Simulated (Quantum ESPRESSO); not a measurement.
# Magnetic state of CrSe2 from several starts, part 2 of 2

A self-consistent run ends on one state, which hangs on the start. Several orders of CrSe2 are started in Quantum ESPRESSO and their energies compared.

Quantum ESPRESSO 7.5; LDA with U = 3.5 eV on Cr d (ortho-atomic projectors); plane waves with GBRV 1.5 LDA potentials, no spin-orbit coupling.

So far, absolute magnetization (μB): step 2 (run 1 (ferro +)) 3.84.

## 3. Run 2 (antiferro q=(0,1/2,1/2) +−)

The cell is doubled to 6 atoms to hold this order. The wavevector q is in fractions of the reciprocal vectors of the crystal's primitive cell, as the cells of these inputs are built from it; moments change sign between cells as cos(2π q·R).

The input, pw.in:

```
&CONTROL
  calculation = 'scf'
  prefix = 'pwscf'
  outdir = './tmp'
  pseudo_dir = './pseudo'
  disk_io = 'nowf'
/
&SYSTEM
  ibrav = 0
  celldm(1) = 8
  nat = 6
  ntyp = 3
  ecutwfc = 40
  ecutrho = 280
  nbnd = 36
  occupations = 'smearing'
  smearing = 'fd'
  degauss = 0.00367493
  nspin = 2
  starting_magnetization(1) = 0.2143
  starting_magnetization(2) = -0.2143
  starting_magnetization(3) = 0
/
&ELECTRONS
  conv_thr = 1.2d-08
  electron_maxstep = 150
  mixing_beta = 0.3
/
ATOMIC_SPECIES
Cr1    51.9961 cr_lda_v1.5.uspp.F.UPF
Cr2    51.9961 cr_lda_v1.5.uspp.F.UPF
Se     78.9710 se_lda_v1.uspp.F.UPF
CELL_PARAMETERS alat
   0.8333847648077    0.0000000000000    0.0000000000000
  -0.8333847648077    1.4434647548815    0.0000000000000
  -0.4166923824039    0.7217323774408    1.3636799600999
ATOMIC_POSITIONS crystal
Cr1     0.0000000000    0.0000000000    0.0000000000
Cr2     0.0000000000    0.5000000000    0.0000000000
Se      0.6666666700    0.7902411600    0.7528510100
Se      0.6666666700    0.2902411600    0.7528510100
Se      0.3333333300    0.2097588400    0.2471489900
Se      0.3333333300    0.7097588400    0.2471489900
K_POINTS automatic
6 3 6 0 0 0
HUBBARD {ortho-atomic}
U Cr1-3d 3.5000
U Cr2-3d 3.5000
```

The run is started by

```
> OMP_NUM_THREADS=1 mpirun -n 4 pw.x -nk 4 -in pw.in > pw.out
```

The log of the run:

```text
[banner, memory and clock lines left out]
Program PWSCF v.7.5 starts

     Message from routine setup:
     using ibrav=0 with symmetry is DISCOURAGED, use correct ibrav instead

     bravais-lattice index     =            0
     lattice parameter (alat)  =       8.0000  a.u.
     unit-cell volume          =     839.9127 (a.u.)^3
     number of atoms/cell      =            6
     number of atomic types    =            3
     number of electrons       =        52.00
     number of Kohn-Sham states=           36
     kinetic-energy cutoff     =      40.0000  Ry
     charge density cutoff     =     280.0000  Ry
     scf convergence threshold =      1.2E-08
     mixing beta               =       0.3000
     number of iterations used =            8  plain     mixing
     Exchange-correlation= SLA  PZ   NOGX NOGC
                           (   1   1   0   0   0   0   0)
     Hubbard projectors: ortho-atomic
     Hubbard parameters of DFT+U (Dudarev formulation) in eV:
     U(Cr1-3d) =  3.5000
     U(Cr2-3d) =  3.5000

     Internal variables: lda_plus_u =T, lda_plus_u_kind = 0

     Internal variables: orbital_resolved =F, hub_pot_fix =F, apply_U = F

     celldm(1)=   8.000000  celldm(2)=   0.000000  celldm(3)=   0.000000
     celldm(4)=   0.000000  celldm(5)=   0.000000  celldm(6)=   0.000000

     crystal axes: (cart. coord. in units of alat)
               a(1) = (   0.833385   0.000000   0.000000 )
               a(2) = (  -0.833385   1.443465   0.000000 )
               a(3) = (  -0.416692   0.721732   1.363680 )

     reciprocal axes: (cart. coord. in units 2 pi/alat)
               b(1) = (  1.199926  0.692778  0.000000 )
               b(2) = (  0.000000  0.692778 -0.366655 )
               b(3) = (  0.000000 -0.000000  0.733310 )

     PseudoPot. # 1 for Cr read from file:
     cr_lda_v1.5.uspp.F.UPF
     Pseudo is Ultrasoft + core correction, Zval = 14.0

     PseudoPot. # 2 for Cr read from file:
     cr_lda_v1.5.uspp.F.UPF
     Pseudo is Ultrasoft + core correction, Zval = 14.0

     PseudoPot. # 3 for Se read from file:
     se_lda_v1.uspp.F.UPF
     Pseudo is Ultrasoft + core correction, Zval =  6.0

     atomic species   valence    mass     pseudopotential
     Cr1              14.00    51.99610     Cr( 1.00)
     Cr2              14.00    51.99610     Cr( 1.00)
     Se                6.00    78.97100     Se( 1.00)

     Starting magnetic structure
     atomic species   magnetization
     Cr1             0.214
     Cr2            -0.214
     Se              0.000

      4 Sym. Ops., with inversion, found

   Cartesian axes

     site n.     atom                  positions (alat units)
         1        Cr1    tau(   1) = (   0.0000000   0.0000000   0.0000000  )
         2        Cr2    tau(   2) = (  -0.4166924   0.7217324   0.0000000  )
         3        Se     tau(   3) = (  -0.4166924   1.6840422   1.0266478  )
         4        Se     tau(   4) = (   0.0000000   0.9623098   1.0266478  )
         5        Se     tau(   5) = (  -0.0000000   0.4811549   0.3370321  )
         6        Se     tau(   6) = (  -0.4166924   1.2028873   0.3370321  )

     number of k points=    34  Fermi-Dirac smearing, width (Ry)=  0.0037
                       cart. coord. in units 2pi/alat
        k(    1) = (   0.0000000   0.0000000   0.0000000), wk =   0.0092593
        k(    2) = (   0.0000000   0.0000000   0.1222183), wk =   0.0185185
        k(    3) = (   0.0000000   0.0000000   0.2444366), wk =   0.0185185
        k(    4) = (   0.0000000   0.0000000  -0.3666549), wk =   0.0092593
        k(    5) = (   0.0000000   0.2309259  -0.1222183), wk =   0.0185185
        [... 29 further k-points ...]

     Dense  grid:    66513 G-vectors     FFT dimensions: (  36,  72,  72)

     Smooth grid:    28705 G-vectors     FFT dimensions: (  27,  54,  54)

     Check: negative core charge=   -0.000002
     Generating pointlists ...
     new r_m :   0.2423 (alat units)  1.9386 (a.u.) for type    1
     new r_m :   0.2423 (alat units)  1.9386 (a.u.) for type    2
     new r_m :   0.2423 (alat units)  1.9386 (a.u.) for type    3

     Initial potential from superposition of free atoms

     starting charge      49.9997, renormalised to      52.0000

     negative rho (up, down):  1.093E-03 1.093E-03

     STARTING HUBBARD OCCUPATIONS:

     =================== HUBBARD OCCUPATIONS ===================
     ------------------------ ATOM    1 ------------------------
     Tr[ns(  1)] (up, down, total) =   3.40000  0.00000  3.40000
     Atomic magnetic moment for atom   1 =   3.40000
     [... lines left out ...]
     ------------------------ ATOM    2 ------------------------
     Tr[ns(  2)] (up, down, total) =   0.00000  3.40000  3.40000
     Atomic magnetic moment for atom   2 =  -3.40000
     [... lines left out ...]
     Number of occupied Hubbard levels =    6.8000

     Atomic wfc used for Hubbard projectors are orthogonalized

     Starting wfcs are   36 randomized atomic wfcs

     Self-consistent Calculation

     iteration #  1     ecut=    40.00 Ry     beta= 0.30
     Davidson diagonalization with overlap
     ethr =  1.00E-02,  avg # of iterations =  4.4

     =================== HUBBARD OCCUPATIONS ===================
     ------------------------ ATOM    1 ------------------------
     Tr[ns(  1)] (up, down, total) =   3.21740  0.50244  3.71984
     Atomic magnetic moment for atom   1 =   2.71497
     [... lines left out ...]
     ------------------------ ATOM    2 ------------------------
     Tr[ns(  2)] (up, down, total) =   0.50241  3.21753  3.71995
     Atomic magnetic moment for atom   2 =  -2.71512
     [... lines left out ...]
     Number of occupied Hubbard levels =    7.4398

     negative rho (up, down):  1.222E-03 1.222E-03

     total energy              =    -523.11442758 Ry
     estimated scf accuracy    <       1.37355620 Ry

     total magnetization       =    -0.00 Bohr mag/cell
     absolute magnetization    =     5.79 Bohr mag/cell

     iteration #  2     ecut=    40.00 Ry     beta= 0.30
     Davidson diagonalization with overlap
     ethr =  2.64E-03,  avg # of iterations =  2.1

     negative rho (up, down):  1.080E-03 1.080E-03

     total energy              =    -523.29748921 Ry
     estimated scf accuracy    <       2.09267257 Ry

     total magnetization       =    -0.00 Bohr mag/cell
     absolute magnetization    =     6.98 Bohr mag/cell

     [... further iterations left out ...]

     iteration # 13     ecut=    40.00 Ry     beta= 0.30
     Davidson diagonalization with overlap
     ethr =  1.28E-10,  avg # of iterations =  2.8

     negative rho (up, down):  2.029E-03 2.029E-03

     total energy              =    -523.52421329 Ry
     estimated scf accuracy    <       0.00000002 Ry

     total magnetization       =    -0.00 Bohr mag/cell
     absolute magnetization    =     6.96 Bohr mag/cell

     iteration # 14     ecut=    40.00 Ry     beta= 0.30
     Davidson diagonalization with overlap
     ethr =  3.72E-11,  avg # of iterations =  3.7

     negative rho (up, down):  2.030E-03 2.030E-03

     Magnetic moment per site  (integrated on atomic sphere of radius R)
     atom   1 (R=0.242)  charge= 12.1193  magn=  2.8945
     atom   2 (R=0.242)  charge= 12.1193  magn= -2.8946
     atom   3 (R=0.242)  charge=  3.6815  magn=  0.0299
     atom   4 (R=0.242)  charge=  3.6815  magn= -0.0299
     atom   5 (R=0.242)  charge=  3.6815  magn=  0.0299
     atom   6 (R=0.242)  charge=  3.6815  magn= -0.0299

     End of self-consistent calculation

     =================== HUBBARD OCCUPATIONS ===================
     ------------------------ ATOM    1 ------------------------
     Tr[ns(  1)] (up, down, total) =   3.89399  0.63884  4.53283
     Atomic magnetic moment for atom   1 =   3.25515
     [... lines left out ...]
     ------------------------ ATOM    2 ------------------------
     Tr[ns(  2)] (up, down, total) =   0.63884  3.89399  4.53284
     Atomic magnetic moment for atom   2 =  -3.25515
     [... lines left out ...]
     Number of occupied Hubbard levels =    9.0657

     [... lines left out ...]
     the Fermi energy is     7.2338 ev

!    total energy              =    -523.52421330 Ry
     estimated scf accuracy    <          4.9E-09 Ry
     smearing contrib. (-TS)   =      -0.00129369 Ry
     internal energy E=F+TS    =    -523.52291961 Ry

     The total energy is F=E-TS. E is the sum of the following terms:
     one-electron contribution =    -283.83281241 Ry
     hartree contribution      =     160.74339240 Ry
     xc contribution           =    -161.71210907 Ry
     ewald contribution        =    -239.01646782 Ry
     Hubbard energy            =       0.29507728 Ry

     total magnetization       =    -0.00 Bohr mag/cell
     absolute magnetization    =     6.96 Bohr mag/cell

     convergence has been achieved in  14 iterations
```

The job ended after 71 s (4 MPI ranks of Arm Neoverse V2, shared host; peak memory 0.77 GiB).

Spin moment in the atom's sphere by atom:

| atom | spin moment in the atom's sphere (μB) |
| --- | --- |
| Cr1 | 2.89 |
| Cr2 | -2.89 |
| Se3 | 0.03 |
| Se4 | -0.03 |
| Se5 | 0.03 |
| Se6 | -0.03 |

This step gave:

```
smearing term TS       : 0.01760 eV
magnetization          : 0 μB
absolute magnetization : 6.959 μB
final state            : antiferromagnetic
```

## 4. Start 3: antiferro q=(0,0,1/2) +−

This order needs a doubled cell of 6 atoms.

The input, pw.in:

```
&CONTROL
  calculation = 'scf'
  prefix = 'pwscf'
  outdir = './tmp'
  pseudo_dir = './pseudo'
  disk_io = 'nowf'
/
&SYSTEM
  ibrav = 0
  celldm(1) = 8
  nat = 6
  ntyp = 3
  ecutwfc = 40
  ecutrho = 280
  nbnd = 36
  occupations = 'smearing'
  smearing = 'fd'
  degauss = 0.00367493
  nspin = 2
  starting_magnetization(1) = 0.2143
  starting_magnetization(2) = -0.2143
  starting_magnetization(3) = 0
/
&ELECTRONS
  conv_thr = 1.2d-08
  electron_maxstep = 150
  mixing_beta = 0.3
/
ATOMIC_SPECIES
Cr1    51.9961 cr_lda_v1.5.uspp.F.UPF
Cr2    51.9961 cr_lda_v1.5.uspp.F.UPF
Se     78.9710 se_lda_v1.uspp.F.UPF
CELL_PARAMETERS alat
   0.8333847648077    0.0000000000000    0.0000000000000
  -0.4166923824039    0.7217323774408    0.0000000000000
   0.0000000000000    0.0000000000000    2.7273599201999
ATOMIC_POSITIONS crystal
Cr1     0.0000000000    0.0000000000    0.0000000000
Cr2     0.0000000000    0.0000000000    0.5000000000
Se      0.6666666700    0.3333333300    0.3764255050
Se      0.6666666700    0.3333333300    0.8764255050
Se      0.3333333300    0.6666666700    0.1235744950
Se      0.3333333300    0.6666666700    0.6235744950
K_POINTS automatic
6 6 3 0 0 0
HUBBARD {ortho-atomic}
U Cr1-3d 3.5000
U Cr2-3d 3.5000
```

The log of the run:

```text
     [... lines left out ...]
Program PWSCF v.7.5 starts
     [... lines left out ...]
     number of atoms/cell      =            6
     [... lines left out ...]
     number of electrons       =        52.00
     number of Kohn-Sham states=           36
     kinetic-energy cutoff     =      40.0000  Ry
     charge density cutoff     =     280.0000  Ry
     scf convergence threshold =      1.2E-08
     [... lines left out ...]
     12 Sym. Ops., with inversion, found
     [... lines left out ...]
     number of k points=    17  Fermi-Dirac smearing, width (Ry)=  0.0037
     [... lines left out ...]
     iteration # 15     ecut=    40.00 Ry     beta= 0.30
     [... lines left out ...]
     Magnetic moment per site  (integrated on atomic sphere of radius R)
     atom   1 (R=0.242)  charge= 12.1264  magn=  2.9903
     atom   2 (R=0.242)  charge= 12.1264  magn= -2.9903
     atom   3 (R=0.242)  charge=  3.6818  magn=  0.1811
     atom   4 (R=0.242)  charge=  3.6818  magn= -0.1811
     atom   5 (R=0.242)  charge=  3.6818  magn= -0.1811
     atom   6 (R=0.242)  charge=  3.6818  magn=  0.1811
     [... lines left out ...]
     Tr[ns(  1)] (up, down, total) =   3.94358  0.58946  4.53304
     [... lines left out ...]
     Tr[ns(  2)] (up, down, total) =   0.58946  3.94360  4.53306
     [... lines left out ...]
     the Fermi energy is     7.2584 ev
!    total energy              =    -523.53217725 Ry
     estimated scf accuracy    <          7.0E-09 Ry
     smearing contrib. (-TS)   =      -0.00155210 Ry
     [... lines left out ...]
     total magnetization       =    -0.00 Bohr mag/cell
     absolute magnetization    =     7.68 Bohr mag/cell
     convergence has been achieved in  15 iterations
```

Wall time 38 s (4 MPI ranks); peak memory 0.66 GiB; 2.5 min of CPU time.

Spin moment in the atom's sphere by atom:

| atom | spin moment in the atom's sphere (μB) |
| --- | --- |
| Cr1 | 2.99 |
| Cr2 | -2.99 |
| Se3 | 0.18 |
| Se4 | -0.18 |
| Se5 | -0.18 |
| Se6 | 0.18 |

This step gave:

```yaml
smearing_term_ts: 0.02112 eV
magnetization: 0 μB
absolute_magnetization: 7.678 μB
final_state: antiferromagnetic
```

## 5. Energies of the orders

An order is kept where moments of 0.15 μB or more survive with the typed signs; meshes match where a doubled cell samples the same k points as the first cell.

Orders:

| start | final state | typed order kept | energy over the lowest (meV a seeded atom) | largest site moment (μB) | net moment (μB a cell of the first run) | mesh matched | CPU time (s) |
| --- | --- | --- | --- | --- | --- | --- | --- |
| ferro + | ferromagnetic | yes | 0 | 2.955 | 2.681 | yes | 56.64 |
| antiferro q=(0,1/2,1/2) +- | antiferromagnetic | yes | 59.54 | 2.895 | 0 | yes | 283.1 |
| antiferro q=(0,0,1/2) +- | antiferromagnetic | yes | 5.366 | 2.99 | 0 | yes | 149.9 |

## 6. Couplings from the energies

E = −Σ J e·e over ordered pairs of unit vectors, so each pair counts twice. As many shells are taken as there are differences of energy, so the couplings are solved for and no residual tests the model; further shells are folded in, and shells whose pairs keep their relative signs in all orders cancel and are not probed. Couplings from the energies:

| pair | distance (Å) | neighbours an atom | J (meV) |
| --- | --- | --- | --- |
| Cr-Cr | 3.528 | 6 | 6.772 |
| Cr-Cr | 5.773 | 2 | 1.342 |

## 7. Occupations of the corrected shells in the lowest state

Occupations of the Hubbard shells:

| block | type | shell | spin | electrons | occupation numbers |
| --- | --- | --- | --- | --- | --- |
| 1 | Cr | 3d | up | 3.927 | 0.542 0.542 0.943 0.950 0.950 |
| 1 | Cr | 3d | down | 0.6084 | 0.050 0.050 0.050 0.230 0.230 |

## 8. Results

```
lowest state found                                                     : ferromagnetic (from ferro +)
largest site moment                                                    : 2.96 μB
next state with moments                                                : antiferromagnetic, 5.37 meV a seeded atom higher
J of the weightiest shell (Cr-Cr, 3.53 Å; E = −Σ J e·e, ordered pairs) : 6.77 meV
```

In words: The largest moment changes by 3.2 % between the kept orders, as for well localised moments. Only these 3 starts were compared; other wavevectors, canted and longer-period orders were not.

[Logs and program files are shortened in this print: banners, set-up blocks, solver, clock and traceback lines can be left out without a mark of their own.]

[Logs are printed without paths, hosts, clocks, repeated set-up lines and the standing remarks that a program may print on its own settings, such as how far it seeks lower states.]

[Hosts, paths, dates, database ids (printed as entryN), source tags and the programs' standing remarks are cut or masked in the printed files.]

[Where a cell is said to come from a database of computed structures, the database is the Materials Project.]
